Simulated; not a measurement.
# ThSeO: doping and the phonons

Aim: how do added electrons or holes change the phonons of ThSeO?

Calculated with an electronic-structure code; DFT LDA, scalar-relativistic, plane waves, PAW.

### Step 1. Starting point

The structure is tetragonal, space group P4/nmm (No. 129). The conventional cell has a = 4.038 Å, b = 4.038 Å, c = 7.030 Å, α = 90.00°, β = 90.00°, γ = 90.00°. Nearest to Th lie 4 O at 2.38 Å and 6 Se at 3.15 to 3.87 Å and 4 Th at 3.82 Å. Nearest to Se lie 6 Th at 3.15 to 3.87 Å. Nearest to O lie 4 Th at 2.38 Å. Farther neighbours and most contacts between anions are not listed.

Coordinates:

```cif
data_structure
_symmetry_space_group_name_H-M 'P 1'
_symmetry_Int_Tables_number 1
_cell_length_a 4.0380
_cell_length_b 4.0380
_cell_length_c 7.0300
_cell_angle_alpha 90.000
_cell_angle_beta 90.000
_cell_angle_gamma 90.000
_cell_volume 114.63
loop_
_atom_site_label
_atom_site_type_symbol
_atom_site_fract_x
_atom_site_fract_y
_atom_site_fract_z
_atom_site_occupancy
Th1 Th 0.00000 0.50000 0.18000 1
Th2 Th 0.50000 0.00000 0.82000 1
Se3 Se 0.00000 0.50000 0.63000 1
Se4 Se 0.50000 0.00000 0.37000 1
O5 O 0.00000 0.00000 0.00000 1
O6 O 0.50000 0.50000 0.00000 1
```

### Step 2. The cell as tabulated

The cell keeps its given size, so that the results do not carry the functional's error in volume. The ions relax in it.

Input file input.yaml:

```yaml
crystal:
  lattice:
    - [4.038, 0.0, 0.0]
    - [0.0, 4.038, 0.0]
    - [0.0, 0.0, 7.03]
  atoms:
    - { symbol: Th, position: [0.0, 0.5, 0.18] }
    - { symbol: Th, position: [0.5, 0.0, 0.82] }
    - { symbol: Se, position: [0.0, 0.5, 0.63] }
    - { symbol: Se, position: [0.5, 0.0, 0.37] }
    - { symbol: O, position: [0.0, 0.0, 0.0] }
    - { symbol: O, position: [0.5, 0.5, 0.0] }
kpoints:
  mp_grid: { grid: [8, 8, 4] }
hamiltonian:
  xc: lda
scf:
  occupations: { method: gaussian, width: 0.02 }
output:
  forces: true
  stress: true
  eigenvalues: true
  populations: true
relax:
  adjacent_minimum: "off"
  f_tol: 0.001
  max_steps: 60
```

Started as:

```
> dft run input.yaml --threads 4 --pin off --max-ram 9216MiB --backend cpu --events-out ev --progress --plain --runs-dir out
```

Numbers of over 12 decimals in the logs are rounded to 6 here.

What it wrote:

```text
Warning: output.stress: scf.convergence.dr2_threshold = 1e-9 eV (the default of a walk held to its f_tol) is looser than the 6e-10 eV advised for a printed stress (1e-10 eV for each atom of the cell: 6). What an SCF threshold leaves in a stress goes as its square root, and in the free energy as the threshold itself, and one threshold admits the most on a small cell: [figures from the program's tests cut] Every solve  [...]
Th: projections on atomic orbitals take those of the free atom [Xe 4f14 5d10] 5f0 6s2 6p6 6d2 7s2, of charge +0.00 (hamiltonian.pseudopotentials.projection_atoms); the dataset's partial waves leave at most 9.8e-5 of an orbital's norm unspanned inside its sphere
Engine: dft, x86_64-unknown-linux-gnu
Pseudopotentials: kind: paw
Pseudopotential: Th, paw, valence charge 12, recommended cutoff 420 eV (normal), Th.paw
Pseudopotential: Se, paw, valence charge 16, recommended cutoff 420 eV (normal), Se.paw
Pseudopotential: O, paw, valence charge 6, recommended cutoff 420 eV (normal), O.paw
Functional definition: SPW92
  exchange = slater_x
  correlation = pw_c
Crystal: 6 atoms, lattice volume = 114.627 Å³
Basis set: ecut = 420 eV, 2255 PW (Γ)
Bands: 41, of which v1, the nominal top of the filled ones, is band 34 counted from 1 (33 counted from 0)
Symmetry: 16 space group operations
Space group: P4/nmm (ITA 129), of the structure as read, at distance tolerance 4.9e-5 Å
k-points: 45 of 256
Non-local potential: Th, projectors of the file, l = 0: 3, l = 1: 2, l = 2: 2, l = 3: 3
Non-local potential: Se, projectors of the file, l = 0: 2, l = 1: 2, l = 2: 3, l = 3: 1
Non-local potential: O, projectors of the file, l = 0: 2, l = 1: 2, l = 2: 1
PAW form: soft (Blöchl's): semilocal exchange-correlation on the pseudo side does not see the compensation charge
PAW frozen core: Th, regenerated for the run's functional, and the local potential with it (the file was generated under x = pbe(κ = 0.804, μ = 0.219515), c = pbe(β = 0.066725))
PAW frozen core: Se, regenerated for the run's functional, and the local potential with it (the file was generated under x = pbe(κ = 0.804, μ = 0.219515), c = pbe(β = 0.066725))
PAW frozen core: O, regenerated for the run's functional, and the local potential with it (the file was generated under x = pbe(κ = 0.804, μ = 0.219515), c = pbe(β = 0.066725))
PAW one-centre angular grid: Th, 590 points (default); XC on 64 Gauss nodes
PAW one-centre angular grid: Se, 590 points (default); XC on 64 Gauss nodes
PAW one-centre angular grid: O, 110 points (default); XC on 64 Gauss nodes
Initial density: superposition of atomic densities (neutral atoms: chi_scale 0, normalization atom), corrected by the library's trained network
Initial wavefunctions: pseudopotential atomic-orbital guess
Functional: x = slater, c = lda
SCF iter   1: F=—  HF=-37634.701347 eV  |F-HF|=—  |Δ(HF+E_count)|=         —  Δρ=1.10e-2  dr2=1.13e-1  ethr=1.77e-3  ⟨swp⟩=5.7  Hψ=7245  notcnv=0
preconditioner: auto → Resta (q_TF=auto, 2.501 Å⁻¹)  ε∞=4.8  [insulator: Δε(μ)=0.645 eV  Ē_g=11.731 eV  σ=0.020 eV  W_gap=1.00  n_scr=36 (ndim 8)  ℏωp=23.0 eV  f_vac=0.000  D(μ)=0.00/eV (n_scr^D=0)  ε∞_Penn≈4.8]
SCF iter   2: F=—  HF=-37634.681562 eV  |F-HF|=—  |Δ(HF+E_count)|=   1.98e-2  Δρ=4.66e-3  dr2=1.25e-2  ethr=1.65e-4  ⟨swp⟩=3.0  Hψ=3601  notcnv=0  defer=95
SCF iter   3: F=—  HF=-37634.679793 eV  |F-HF|=—  |Δ(HF+E_count)|=   1.77e-3  Δρ=2.18e-3  dr2=2.23e-3  ethr=1.84e-5  ⟨swp⟩=2.1  Hψ=2887  notcnv=0  defer=95
SCF iter   4: F=—  HF=-37634.679925 eV  |F-HF|=—  |Δ(HF+E_count)|=   1.32e-4  Δρ=3.87e-4  dr2=1.01e-4  ethr=3.28e-6  ⟨swp⟩=2.2  Hψ=2804  notcnv=0  defer=95
SCF iter   5: F=—  HF=-37634.679930 eV  |F-HF|=—  |Δ(HF+E_count)|=   4.88e-6  Δρ=6.98e-5  dr2=5.71e-6  ethr=1.48e-7  ⟨swp⟩=2.0  Hψ=3280  notcnv=0  defer=95
SCF iter   6: F=—  HF=-37634.679926 eV  |F-HF|=—  |Δ(HF+E_count)|=   3.78e-6  Δρ=1.82e-5  dr2=3.09e-7  ethr=8.40e-9  ⟨swp⟩=2.0  Hψ=3334  notcnv=0  defer=95
SCF iter   7: F=-37634.679926 eV  HF=-37634.679926 eV  |F-HF|=3.26e-9  |Δ(HF+E_count)|=   6.68e-8  Δρ=3.41e-6  dr2=1.61e-8  ethr=1.47e-10  ⟨swp⟩=10.8  Hψ=8409  notcnv=0
SCF 1 converged in 7 iterations: F = -37634.679926 eV  dr2 = 1.61e-8
  greatest PAW one-centre occupation: 1.000 electrons in one spin orbital (limit 2), on the Se atom at site 3 (counted from 0), in its partial waves of l = 2
relax step   1: F+E_penalty+E_count = -37634.67992625 eV  Δ(F+E_penalty+E_count) = +0.000e0 eV  max|allowed force component| = 9.484e-1 eV/Å  Δτ_max = 0.0000 Å  (7 SCF iters, dr2 threshold 1.00e-7 eV, accepted)
Initial density: handed on by an earlier stage of this run
Initial wavefunctions: those handed on with the density
iter 1 solved again at ethr=4.97e-4 eV; its pass at ethr=3.10e-3 eV (dr2=3.38e-1 eV) is discarded
SCF iter   1: F=—  HF=-37634.507105 eV  |F-HF|=—  |Δ(HF+E_count)|=         —  Δρ=1.79e-2  dr2=3.34e-1  ethr=4.97e-4  ⟨swp⟩=1.0  Hψ=8729  notcnv=0  defer=36
preconditioner: auto → Resta (q_TF=auto, 2.501 Å⁻¹)  ε∞=4.9  [insulator: Δε(μ)=0.434 eV  Ē_g=11.619 eV  σ=0.020 eV  W_gap=1.00  n_scr=36 (ndim 8)  ℏωp=23.0 eV  f_vac=0.000  D(μ)=0.00/eV (n_scr^D=0)  ε∞_Penn≈4.9]
SCF iter   2: F=—  HF=-37634.429288 eV  |F-HF|=—  |Δ(HF+E_count)|=   7.78e-2  Δρ=7.90e-3  dr2=4.23e-2  ethr=4.91e-4  ⟨swp⟩=2.6  Hψ=2564  notcnv=0  defer=36
SCF iter   3: F=—  HF=-37634.418446 eV  |F-HF|=—  |Δ(HF+E_count)|=   1.08e-2  Δρ=3.69e-3  dr2=9.87e-3  ethr=6.22e-5  ⟨swp⟩=3.1  Hψ=3603  notcnv=0  defer=98
SCF iter   4: F=—  HF=-37634.416986 eV  |F-HF|=—  |Δ(HF+E_count)|=   1.46e-3  Δρ=8.76e-4  dr2=7.33e-4  ethr=1.45e-5  ⟨swp⟩=2.2  Hψ=2707  notcnv=0  defer=98
SCF iter   5: F=—  HF=-37634.417145 eV  |F-HF|=—  |Δ(HF+E_count)|=   1.60e-4  Δρ=1.78e-4  dr2=3.89e-5  ethr=1.08e-6  ⟨swp⟩=2.0  Hψ=2451  notcnv=0  defer=98
SCF iter   6: F=-37634.417129 eV  HF=-37634.417130 eV  |F-HF|=1.64e-6  |Δ(HF+E_count)|=   1.50e-5  Δρ=5.74e-5  dr2=3.26e-6  ethr=5.72e-8  ⟨swp⟩=12.0  Hψ=9118  notcnv=0
SCF 2 converged in 6 iterations: F = -37634.417129 eV  dr2 = 3.26e-6
relax step   2: F+E_penalty+E_count = -37634.41712885 eV  Δ(F+E_penalty+E_count) = +2.628e-1 eV  max|allowed force component| = 2.160e0 eV/Å  Δτ_max = 0.1683 Å  (6 SCF iters, dr2 threshold 5.62e-5 eV, rejected (line search))
SCF iter   1: F=—  HF=-37634.792641 eV  |F-HF|=—  |Δ(HF+E_count)|=         —  Δρ=1.25e-2  dr2=1.70e-1  ethr=2.30e-3  ⟨swp⟩=6.1  Hψ=5833  notcnv=0
preconditioner: auto → Resta (q_TF=auto, 2.501 Å⁻¹)  ε∞=4.8  [insulator: Δε(μ)=0.695 eV  Ē_g=11.757 eV  σ=0.020 eV  W_gap=1.00  n_scr=36 (ndim 8)  ℏωp=23.0 eV  f_vac=0.000  D(μ)=0.00/eV (n_scr^D=0)  ε∞_Penn≈4.8]
SCF iter   2: F=—  HF=-37634.752954 eV  |F-HF|=—  |Δ(HF+E_count)|=   3.97e-2  Δρ=5.39e-3  dr2=1.87e-2  ethr=2.51e-4  ⟨swp⟩=2.8  Hψ=3050  notcnv=0  defer=87
SCF iter   3: F=—  HF=-37634.747903 eV  |F-HF|=—  |Δ(HF+E_count)|=   5.05e-3  Δρ=2.36e-3  dr2=3.90e-3  ethr=2.75e-5  ⟨swp⟩=3.7  Hψ=3420  notcnv=0  defer=87
SCF iter   4: F=—  HF=-37634.747346 eV  |F-HF|=—  |Δ(HF+E_count)|=   5.57e-4  Δρ=6.19e-4  dr2=3.24e-4  ethr=5.73e-6  ⟨swp⟩=2.0  Hψ=2738  notcnv=0  defer=87
SCF iter   5: F=—  HF=-37634.747440 eV  |F-HF|=—  |Δ(HF+E_count)|=   9.33e-5  Δρ=1.47e-4  dr2=2.54e-5  ethr=4.77e-7  ⟨swp⟩=2.0  Hψ=3036  notcnv=0  defer=87
SCF iter   6: F=—  HF=-37634.747433 eV  |F-HF|=—  |Δ(HF+E_count)|=   6.20e-6  Δρ=4.47e-5  dr2=1.87e-6  ethr=3.74e-8  ⟨swp⟩=2.0  Hψ=3368  notcnv=0  defer=87
SCF iter   7: F=—  HF=-37634.747433 eV  |F-HF|=—  |Δ(HF+E_count)|=   2.50e-7  Δρ=1.24e-5  dr2=2.01e-7  ethr=2.75e-9  ⟨swp⟩=2.0  Hψ=3289  notcnv=0  defer=87
SCF iter   8: F=-37634.747433 eV  HF=-37634.747433 eV  |F-HF|=2.46e-9  |Δ(HF+E_count)|=   3.20e-8  Δρ=2.16e-6  dr2=7.50e-9  ethr=1.47e-10  ⟨swp⟩=11.1  Hψ=7429  notcnv=0
SCF 3 converged in 8 iterations: F = -37634.747433 eV  dr2 = 7.50e-9
relax step   3: F+E_penalty+E_count = -37634.74743325 eV  Δ(F+E_penalty+E_count) = -6.751e-2 eV  max|allowed force component| = 1.773e-2 eV/Å  Δτ_max = 0.0569 Å  (8 SCF iters, dr2 threshold 1.00e-7 eV, accepted)
[...]
relax step   4: F+E_penalty+E_count = -37634.74749352 eV  Δ(F+E_penalty+E_count) = -6.027e-5 eV  max|allowed force component| = 8.143e-3 eV/Å  Δτ_max = 0.0018 Å  (5 SCF iters, dr2 threshold 1.97e-8 eV, accepted)
[...]
relax step   5: F+E_penalty+E_count = -37634.74750194 eV  Δ(F+E_penalty+E_count) = -8.426e-6 eV  max|allowed force component| = 4.914e-3 eV/Å  Δτ_max = 0.0009 Å  (5 SCF iters, dr2 threshold 4.14e-9 eV, accepted)
[...]
relax step   6: F+E_penalty+E_count = -37634.74750314 eV  Δ(F+E_penalty+E_count) = -1.193e-6 eV  max|allowed force component| = 3.036e-5 eV/Å  Δτ_max = 0.0002 Å  (4 SCF iters, dr2 threshold 5.09e-9 eV, accepted)
iter 1 solved again at ethr=1.36e-12 eV; its pass at ethr=3.10e-3 eV (dr2=9.27e-10 eV) is discarded
SCF iter   1: F=—  HF=-37634.747503 eV  |F-HF|=—  |Δ(HF+E_count)|=         —  Δρ=1.20e-6  dr2=9.27e-10  ethr=1.36e-12  ⟨swp⟩=1.9  Hψ=5410  notcnv=0
SCF iter   2: F=-37634.747503 eV  HF=-37634.747503 eV  |F-HF|=3.64e-11  |Δ(HF+E_count)|=  7.28e-11  Δρ=6.81e-7  dr2=2.94e-10  ethr=1.36e-12  ⟨swp⟩=3.8  Hψ=5220  notcnv=0
SCF 7 converged in 2 iterations: F = -37634.747503 eV  dr2 = 2.94e-10
relax step   7: F+E_penalty+E_count = -37634.74750314 eV  Δ(F+E_penalty+E_count) = -1.455e-10 eV  max|allowed force component| = 3.367e-5 eV/Å  Δτ_max = 0.0000 Å  (2 SCF iters, accepted)
SCF converged after 2 iterations
Free energy (F): -37634.747503 eV
Harris-Foulkes:  -37634.747503 eV  (|F-HF|=3.64e-11)
Internal energy: -37634.747503 eV  (E = F + TS)
E sigma→0 (E₀):  -37634.747503 eV
Fermi energy:    13.386545 eV
--- Per-component energies (eV) ---
  E_band       = -609.057524
  E_kinetic    = 1044.715969
  E_local      = -5745.921303  (includes V_loc(G=0)·N_el)
  E_nonlocal   = -757.811004
  E_hartree    = 2670.117181
  E_xc         = -1129.966076
  E_vxc        = -747.751616  (∫ρ·V_xc dr)
  E_paw        = -27327.075887  (= ΣΔE_a)
  E_vpaw       = 257.472225  (= ΣTr[D̂ρ^β])
  E_aug_tail   = 0.003707  (compensation charges beyond the density's cutoff)
  E_ewald      = -6393.920415
  E_core_change = 5.110326  (= ΣΔE_core)
  E_smearing   = -0.000000  (= −TS)
  E_closure    = 0.000000  (closes the sum)
  Σ components = -37634.747503   (vs F -37634.747503, Δ=0.00e0)
--- Forces (eV/Å), atoms counted from 1 ---
  atom   1  Th     0.00000000     0.00000000     0.00003367
  atom   2  Th     0.00000000     0.00000000    -0.00003367
  atom   3  Se     0.00000000     0.00000000     0.00003012
  atom   4  Se     0.00000000     0.00000000    -0.00003012
  atom   5  O      0.00000000     0.00000000     0.00000000
  atom   6  O      0.00000000     0.00000000     0.00000000
  max |Σ_I F_I| component: 0.00e0 eV/Å
--- Stress (GPa, compression-positive) ---
       -6.066176       0.000000       0.000000
        0.000000      -6.066176       0.000000
        0.000000       0.000000      -5.080335
  P = ⅓ Tr σ = -5.7376 GPa (-57.376 kbar)
--- Band table (eV; the first three rows and the last of 45) ---
  k-point 0: bands = [... 30 lower, 11.0511, 12.7711, 13.0232, 13.0232, 13.7495, 14.8843, 15.2587, 15.6123, ... 3 higher]
  k-point 1: bands = [... 30 lower, 11.2333, 12.2203, 12.8085, 12.8085, 13.9169, 14.7266, 15.2626, 15.6977, ... 3 higher]
  k-point 2: bands = [... 30 lower, 11.4649, 11.5102, 12.5445, 12.5445, 14.2789, 14.3729, 15.2668, 15.7771, ... 3 higher]
  k-point 44: bands = [... 30 lower, 11.4675, 11.4675, 11.6880, 11.6880, 15.4250, 15.4250, 15.6100, 15.6100, ... 3 higher]
--- Relaxed structure (7 steps of the walk, 6 accepted, 0 SCFs on fresh bases) ---
  F+E_penalty+E_count = -37634.74750314 eV   max|allowed force component| = 3.367e-5 eV/Å
  atoms:
    - { symbol: Th, position: [0, 0.5, 0.185339] }
    - { symbol: Th, position: [0.5, 0, 0.814661] }
    - { symbol: Se, position: [0, 0.5, 0.638493] }
    - { symbol: Se, position: [0.5, 0, 0.361507] }
    - { symbol: O, position: [0, 0, 3.290134615413574e-19] }
    - { symbol: O, position: [0.5, 0.5, 3.290134615413574e-19] }
--- Löwdin populations: 6 sites ---
  site symbol       q [e]
     0     Th     11.2272
     1     Th     11.2272
     2     Se     16.2548
     3     Se     16.2548
     4      O      6.4532
     5      O      6.4532
  spilling = 0.001905 (of n_electrons = 68.000000)
```

It took 21 s on 4 threads of Intel Xeon Platinum 8223CL at 3.00GHz (Skylake/Cascade Lake), shared host; peak memory 0.62 GiB.

Step by step:

```
step  energy less that of the first step (eV)  largest force component (eV/Å)
   1                                   0.0000                          0.9484
   2                                   0.2628                          2.1604
   3                                  -0.0675                          0.0177
   4                                  -0.0676                          0.0081
   5                                  -0.0676                          0.0049
   6                                  -0.0676                          0.0000
   7                                  -0.0676                          0.0000
```

Relaxation step 2 was tried and not accepted.

Forces are held to the 16 operations that the run works with; a distortion that breaks them can't arise in this run.

The atoms that moved most (Å):

```
atom     dx     dy      dz  length
 Se4  0.000  0.000  -0.060   0.060
 Se3  0.000  0.000   0.060   0.060
 Th2  0.000  0.000  -0.038   0.038
 Th1  0.000  0.000   0.038   0.038
```

Numbers from this step:

* free energy: -37634.7475 eV
* pressure: -5.738 GPa
* energy per atom: -6272.4579 eV
* volume per atom: 19.10 Å³/atom
* VBM k: 0, 0, 0
* CBM k: 0, 0, 0
* gap on the ground-state mesh: 0.7263 eV
* direct gap on the ground-state mesh: 0.7263 eV

The relaxation ends 11 meV an atom lower, with a largest force component of 3.4e-5 eV/Å.

### Step 3. Self-consistent run, charge -0.24 e/cell

A single point: the atoms stay put, and the electrons are solved self-consistently.

Input file input.yaml:

```yaml
crystal:
  lattice:
    - [4.038, 0.0, 0.0]
    - [0.0, 4.038, 0.0]
    - [0.0, 0.0, 7.03]
  atoms:
    - { symbol: Th, position: [0.0, 0.5, 0.1853393602] }
    - { symbol: Th, position: [0.5, 0.0, 0.8146606398] }
    - { symbol: Se, position: [0.0, 0.5, 0.6384934243] }
    - { symbol: Se, position: [0.5, 0.0, 0.3615065757] }
    - { symbol: O, position: [0.0, 0.0, 0.0] }
    - { symbol: O, position: [0.5, 0.5, 0.0] }
total_charge: -0.24
kpoints:
  mp_grid: { grid: [8, 8, 6] }
hamiltonian:
  xc: lda
scf:
  occupations: { method: fermi_dirac, width: 0.026 }
  n_extra_bands: 12
output:
  forces: true
  stress: true
  eigenvalues: true
  populations: true
```

What it wrote:

```text
[...]
Crystal: 6 atoms, lattice volume = 114.627 Å³
Basis set: ecut = 420 eV, 2255 PW (Γ)
Bands: 47, of which v1, the nominal top of the filled ones, is band 34 counted from 1 (33 counted from 0)
Symmetry: 16 space group operations
[...]
k-points: 60 of 384
[...]
SCF iter   1: F=—  HF=-37631.424447 eV  |F-HF|=—  |Δ(HF+E_count)|=         —  Δρ=1.86e-2  dr2=4.31e-1  ethr=1.77e-3  ⟨swp⟩=5.7  Hψ=10484  notcnv=0  defer=1
[...]
SCF iter   9: F=-37631.316163 eV  HF=-37631.316163 eV  |F-HF|=7.06e-9  |Δ(HF+E_count)|=   1.34e-7  Δρ=1.96e-6  dr2=9.01e-9  ethr=1.47e-10  ⟨swp⟩=10.1  Hψ=12621  notcnv=0
SCF 1 converged in 9 iterations: F = -37631.316163 eV  dr2 = 9.01e-9
[...]
SCF converged after 9 iterations
Free energy (F): -37631.316163 eV
[...]
Internal energy: -37631.314896 eV  (E = F + TS)
E sigma→0 (E₀):  -37631.315530 eV
Entropy (-TS):   -0.001267 eV (-0.211 meV/atom)
Fermi energy:    14.615188 eV
[...]
--- Forces (eV/Å), atoms counted from 1 ---
  atom   1  Th     0.00000000     0.00000000     0.28173955
  atom   2  Th     0.00000000     0.00000000    -0.28173955
  atom   3  Se     0.00000000     0.00000000     0.05927352
  atom   4  Se     0.00000000     0.00000000    -0.05927352
  atom   5  O      0.00000000     0.00000000    -0.00000000
  atom   6  O      0.00000000     0.00000000     0.00000000
  max |Σ_I F_I| component: 8.33e-17 eV/Å
--- Stress (GPa, compression-positive) ---
       -7.816356       0.000000       0.000000
        0.000000      -7.816356       0.000000
        0.000000       0.000000      -5.856576
  P = ⅓ Tr σ = -7.1631 GPa (-71.631 kbar)
--- Band table (eV; the first three rows and the last of 60) ---
  k-point 0: bands = [... 30 lower, 11.0330, 12.7314, 13.0070, 13.0070, 13.7767, 14.9418, 15.2816, 15.5751, ... 9 higher]
  k-point 1: bands = [... 30 lower, 11.1191, 12.4564, 12.9050, 12.9050, 13.8547, 14.8675, 15.2829, 15.6396, ... 9 higher]
  k-point 2: bands = [... 30 lower, 11.3170, 11.8740, 12.6750, 12.6750, 14.0679, 14.6606, 15.2857, 15.7567, ... 9 higher]
  k-point 59: bands = [... 30 lower, 11.4272, 11.4272, 11.6756, 11.6756, 15.4827, 15.4827, 15.6577, 15.6577, ... 9 higher]
--- Löwdin populations: 6 sites ---
  site symbol       q [e]
     0     Th     11.3128
     1     Th     11.3128
     2     Se     16.2715
     3     Se     16.2715
     4      O      6.4642
     5      O      6.4642
  spilling = 0.002096 (of n_electrons = 68.240000)
```

Elapsed: 6.4 s, on 4 threads; peak memory 0.66 GiB.

In the SCF lines HF is the Harris–Foulkes energy and dr2 the Hartree energy of the density residual, in eV; the loop may stop once dr2 is under the threshold and the program's other checks hold. Hψ counts applications of the Hamiltonian.

This step gave:

| Property | Result |
| --- | --- |
| free energy | -37631.3162 eV |
| energy at zero smearing | -37631.3155 eV |
| smearing term TS | 0.001267 eV |
| energy per atom | -6271.8859 eV |

Force by atom:

```
atom  x (eV/Å)  y (eV/Å)  z (eV/Å)   size
 Th1     0.000     0.000     0.282  0.282
 Th2     0.000     0.000    -0.282  0.282
 Se3     0.000     0.000     0.059  0.059
 Se4     0.000     0.000    -0.059  0.059
  O5     0.000     0.000     0.000  0.000
  O6     0.000     0.000     0.000  0.000
```

The largest force, 0.28 eV/Å, shows that the atoms would still move at this level, mesh and basis.

[end of part 1 of 2]

[Launcher and loader lines and one remark on files are left out of these logs.]

[Logs are printed without paths, hosts, clocks, repeated set-up lines and the standing remarks that a program may print on its own settings, such as how far it seeks lower states.]

[Hosts, paths, dates, database ids (printed as entryN), source tags and the programs' standing remarks are cut or masked in the printed files.]
